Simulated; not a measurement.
**Cost against accuracy in the optics of GeI2 (model structure)**

Aim: to see which settings the spectrum of GeI2 (model structure) depends on, and what each costs. The structure is a model built here, which may or may not match a known phase.

Main program and level: unnamed code; DFT, PBE, plane-wave PAW, default files, scalar-relativistic, independent-particle optical response without local fields.

This is a report of a sequence of runs, with most program output left out.

**1. The starting structure**

The cell holds 3 atoms: 2 I and 1 Ge. Its edges and angles: a = 4.306 Å, b = 4.306 Å, c = 30.816 Å, α = 90.0°, β = 90.0°, γ = 120.0°. All Pb replaced by Ge in a single layer of PbI2. Vacuum lies along c. The height across the vacuum is the one that the program set for its solve, not the one typed.

**2. Relaxation**

Spectra hang on bond lengths, so the cell is first brought to its minimum.

This step: DFT, PBE, plane-wave PAW, default files, scalar-relativistic, relaxation.

Input file input.yaml:

```yaml
crystal:
  lattice:
    - [4.30550519, 0.0, 0.0]
    - [-2.15275259, 3.72867687, 0.0]
    - [0.0, 0.0, 19.712828]
  atoms:
    - { symbol: I, position: [0.33333333, 0.66666667, 0.41102439] }
    - { symbol: I, position: [0.66666667, 0.33333333, 0.58897561] }
    - { symbol: Ge, position: [0.0, 0.0, 0.5] }
  periodic: [true, true, false]
kpoints:
  mp_grid: { grid: [7, 7, 1] }
scf:
  occupations: { method: fermi_dirac, width: 0.05 }
hamiltonian:
  xc: pbe
  pseudopotentials: { kind: paw }
output:
  forces: true
  stress: true
relax:
  f_tol: 0.02
  max_steps: 50
  cell: {}
```

Started as:

```console
> dft run input.yaml --threads 4 --pin off --max-ram 8192MiB --backend cpu --events-out ev --progress --plain --runs-dir out
```

It took 5.6 s on 4 threads of Intel Xeon Platinum 8375C at 2.90GHz (Ice Lake), shared host; peak memory 0.9 GiB; 19 s of CPU time.

With the open boundary the program solves in a cell lengthened to 30.8 Å along the normal; volumes below are of that cell.

Relaxation path:

```
step  energy less that of the first step (eV)  largest force component (eV/Å)  volume (Å³)
   1                                   0.0000                          0.0505       494.71
   2                                  -0.0006                          0.0171       494.73
  3*                                  -0.0006                          0.0171       494.73
```

Relaxation steps marked * repeat the geometry before them on a plane-wave basis chosen anew for their cell, so energy and pressure can jump there.

The run keeps the 12 symmetry operations that it works with, so distortions that break them were not tested.

```
cell as run  before  after  change
      a (Å)   4.306  4.306  +0.0 %
      b (Å)   4.306  4.306  +0.0 %
```

The atoms that moved most (Å, along periodic axes as changes of fractional coordinates times the final cell, across vacuum about the mean position):

```
atom     dx     dy      dz  length
  I1  0.000  0.000   0.017   0.017
  I2  0.000  0.000  -0.017   0.017
```

The relaxed structure:

```xyz
3
Lattice="4.3056 0.0000 0.0000 -2.1528 3.7287 0.0000 0.0000 0.0000 30.8158" Properties=species:S:1:pos:R:3
I     0.0000    2.4858    8.1194
I     2.1528    1.2429   11.5934
Ge    0.0000    0.0000    9.8564
```

**3. Spectrum**

The spectrum is a sum over vertical transitions between filled and empty bands at the fixed density, so many empty bands are needed.

This step: DFT, PBE, plane-wave PAW, default files, scalar-relativistic, independent-particle optical response without local fields.

Input file input.yaml:

```yaml
crystal:
  lattice:
    - [4.3055703597, -2.9e-09, 0.0]
    - [-2.1527851774, 3.7287333108, 0.0]
    - [0.0, 0.0, 18.47]
  atoms:
    - { symbol: I, position: [0.3333333333, 0.6666666667, 0.405954154] }
    - { symbol: I, position: [0.6666666667, 0.3333333333, 0.594045846] }
    - { symbol: Ge, position: [0.0, 0.0, 0.5] }
kpoints:
  mp_grid: { grid: [7, 7, 1] }
scf:
  occupations: { method: fixed }
hamiltonian:
  xc: pbe
  pseudopotentials: { kind: paw }
output:
  optics:
    e_range: [0, 15]
    de: 0.05
    sigma: 0.1
    nscf_kmesh: { grid: [15, 15, 1] }
    bands: { spectra_wanted_up_to: 15 }
```

Elapsed: 27 s, on 4 threads; peak memory 1.4 GiB; 97 s of CPU time.

Read-outs, printed or worked out from the files:

| Property | Result |
| --- | --- |
| static polarisability along x | 4.355 Å |
| onset (0.5 % absorbance, or the direct gap if higher) | 2.535 eV |
| strongest absorbance peak | 3.884 eV |
| peak absorbance | 22.74 % |
| least direct gap on the mesh | 2.535 eV |
| bands summed | 82 |
| spectra valid up to | 20.20 eV |
| program's estimate of the k-sum error in Im epsilon | 0.08 % |
| electrons in the f-sum | 22.47 |

The absorbance of the free sheet, E ∥ x or y has structure finer than the step of the table below, so its rows give means over 0.5 eV, whole bins alone (the curve runs from 0 to 15 eV). Peaks (eV: height): 3.90: 22.7, 5.05: 14.6, 6.15: 5.99, 7.65: 15.5.

Table of absorbance of the free sheet, E ∥ x or y by photon energy; means over each step:

```
photon energy (eV)  absorbance of the free sheet, E ∥ x or y (%)
               2.0                                             0
               2.5                                          1.80
               3.0                                          13.4
               3.5                                          19.7
               4.0                                          19.6
               4.5                                          14.3
               5.0                                          11.8
               5.5                                          2.26
               6.0                                          3.00
               6.5                                          3.44
               7.0                                          3.68
               7.5                                          10.0
               8.0                                          12.8
               8.5                                          9.24
               9.0                                          7.58
               9.5                                          8.08
              10.0                                          8.85
              10.5                                          7.03
              11.0                                          6.90
              11.5                                          5.04
              12.0                                          4.19
              12.5                                          4.01
              13.0                                          3.80
              13.5                                          3.32
              14.0                                          2.98
              14.5                                          3.19
```

**4. Functional PBEsol**

The cell stays as it is, so only the potential changes with the functional.

This step: DFT, PBEsol, plane-wave PAW, default files, scalar-relativistic, independent-particle optical response without local fields.

Edit input.yaml of step 3 so:

```diff
@@ -14,3 +14,3 @@
 hamiltonian:
-  xc: pbe
+  xc: pbesol
   pseudopotentials: { kind: paw }
```

Wall time 33 s (4 threads); peak memory 1.3 GiB.

Numbers from this step:

| Item | Value |
| --- | --- |
| static polarisability along x | 4.454 Å |
| onset (0.5 % absorbance, or the direct gap if higher) | 2.488 eV |
| strongest absorbance peak | 3.823 eV |
| peak absorbance | 23.19 % |
| least direct gap on the mesh | 2.488 eV |
| bands summed | 81 |
| spectra valid up to | 20.18 eV |
| program's estimate of the k-sum error in Im epsilon | 0.09 % |
| electrons in the f-sum | 22.30 |

The absorbance of the free sheet has structure finer than the step of the table below, so its rows give means over 0.5 eV, whole bins alone (the curve runs from 0 to 15 eV). Peaks (eV: height): base run 3.90: 22.7, 5.05: 14.6, 6.15: 5.99, 7.65: 15.5; functional PBEsol 3.80: 23.1, 5.05: 14.3, 6.10: 6.73, 7.55: 16.0.

The runs together. The absorbance of the free sheet by photon energy; means over each step:

```
photon energy (eV)  base run (%)  functional PBEsol (%)
               2.0             0                 1.1e-4
               2.5          1.80                   2.13
               3.0          13.4                   14.4
               3.5          19.7                   20.0
               4.0          19.6                   19.2
               4.5          14.3                   14.1
               5.0          11.8                   11.5
               5.5          2.26                   2.07
               6.0          3.00                   3.77
               6.5          3.44                   3.26
               7.0          3.68                   3.71
               7.5          10.0                   11.5
               8.0          12.8                   12.4
               8.5          9.24                   8.72
               9.0          7.58                   7.38
               9.5          8.08                   8.13
              10.0          8.85                   8.31
              10.5          7.03                   6.80
              11.0          6.90                   6.77
              11.5          5.04                   4.85
              12.0          4.19                   4.12
              12.5          4.01                   3.94
              13.0          3.80                   3.69
              13.5          3.32                   3.22
              14.0          2.98                   2.92
              14.5          3.19                   3.18
```

The static polarisability goes from 4.36 to 4.45 Å, the least direct gap goes from 2.53 to 2.49 eV, the onset goes from 2.53 to 2.49 eV and the strongest peak goes from 3.88 to 3.82 eV, at 1.3 times the base run's time.

**5. Uniaxial strain, x +4.0 %**

Deforming the cell changes overlaps and with them gaps and oscillator strengths.

This step: DFT, PBE, plane-wave PAW, default files, scalar-relativistic, independent-particle optical response without local fields.

Edit input.yaml of step 4 so:

```diff
@@ -2,4 +2,4 @@
   lattice:
-    - [4.3055703597, -2.9e-09, 0.0]
-    - [-2.1527851774, 3.7287333108, 0.0]
+    - [4.4777931741, -2.9e-09, 0.0]
+    - [-2.2388965845, 3.7287333108, 0.0]
     - [0.0, 0.0, 18.47]
@@ -14,3 +14,3 @@
 hamiltonian:
-  xc: pbesol
+  xc: pbe
   pseudopotentials: { kind: paw }
@@ -21,3 +21,3 @@
     sigma: 0.1
-    nscf_kmesh: { grid: [15, 15, 1] }
+    nscf_kmesh: { grid: [14, 14, 1] }
     bands: { spectra_wanted_up_to: 15 }
```

Elapsed: 60 s, on 4 threads; peak memory 1.9 GiB; 3.9 min of CPU time.

Read-outs, printed or worked out from the files:

```
static polarisability along x                         : 4.289 Å
onset (0.5 % absorbance, or the direct gap if higher) : 2.450 eV
strongest absorbance peak                             : 3.731 eV
peak absorbance                                       : 24.25 %
least direct gap on the mesh                          : 2.393 eV
bands summed                                          : 83
spectra valid up to                                   : 20.09 eV
electrons in the f-sum                                : 22.31
```

The atoms keep their fractional positions in the strained cell; they aren't relaxed.

The static polarisability goes from 4.36 to 4.29 Å, the least direct gap goes from 2.53 to 2.39 eV, the onset goes from 2.53 to 2.45 eV and the strongest peak goes from 3.88 to 3.73 eV, at 2.3 times the base run's time.

**6. Cost and result**

Times are for 4 threads of Intel Xeon Platinum 8375C at 2.90GHz (Ice Lake), shared host. The runs compared:

```
no.                        run  static polarisability along x (Å)  least direct gap on the mesh (eV)  strongest absorbance peak (eV)  onset (0.5 % absorbance, or the direct gap if higher) (eV)  time  memory (GiB)
  1                   spectrum                              4.355                              2.535                           3.884                                                       2.535  27 s           1.4
  2          functional PBEsol                              4.454                              2.488                           3.823                                                       2.488  33 s           1.3
  3  uniaxial strain, x +4.0 %                              4.289                              2.393                           3.731                                                       2.450  60 s           1.9
```

**7. Results**

| Property | Result |
| --- | --- |
| static polarisability along x | 4.36 Å |
| onset (0.5 % absorbance, or the direct gap if higher) | 2.53 eV |
| strongest absorbance peak | 3.88 eV |
| peak absorbance | 22.7 % |

The static polarisability moves most in “functional PBEsol” (+2 %) and “uniaxial strain, x +4.0 %” (-2 %). Lines 0.1 eV wide carry a tail of absorption under the direct gap, past the threshold already at 2.44 eV. Across the runs of step 6 the static polarisability along x runs from 4.29 Å (uniaxial strain, x +4.0 %) to 4.45 Å (functional PBEsol), while the wall time spans a factor of 2.3. Excitons and phonon-assisted transitions are missing, and so are local fields; PBE gaps are as a rule too small, which pulls the onset down and the polarisability up. In the base run ε includes the program's bounded estimate of what the bands above those summed add. Spin-orbit coupling is left out although heavy atoms are present. In the base run the cell is 18.5 Å high, and the in-plane polarisability is (ε − 1) times that height over 4π; a run in another cell uses its own height.

[Logs are printed without paths, hosts, clocks, repeated set-up lines and the standing remarks that a program may print on its own settings, such as how far it seeks lower states.]

[Hosts, paths, dates, database ids (printed as entryN), source tags and the programs' standing remarks are cut or masked in the printed files.]
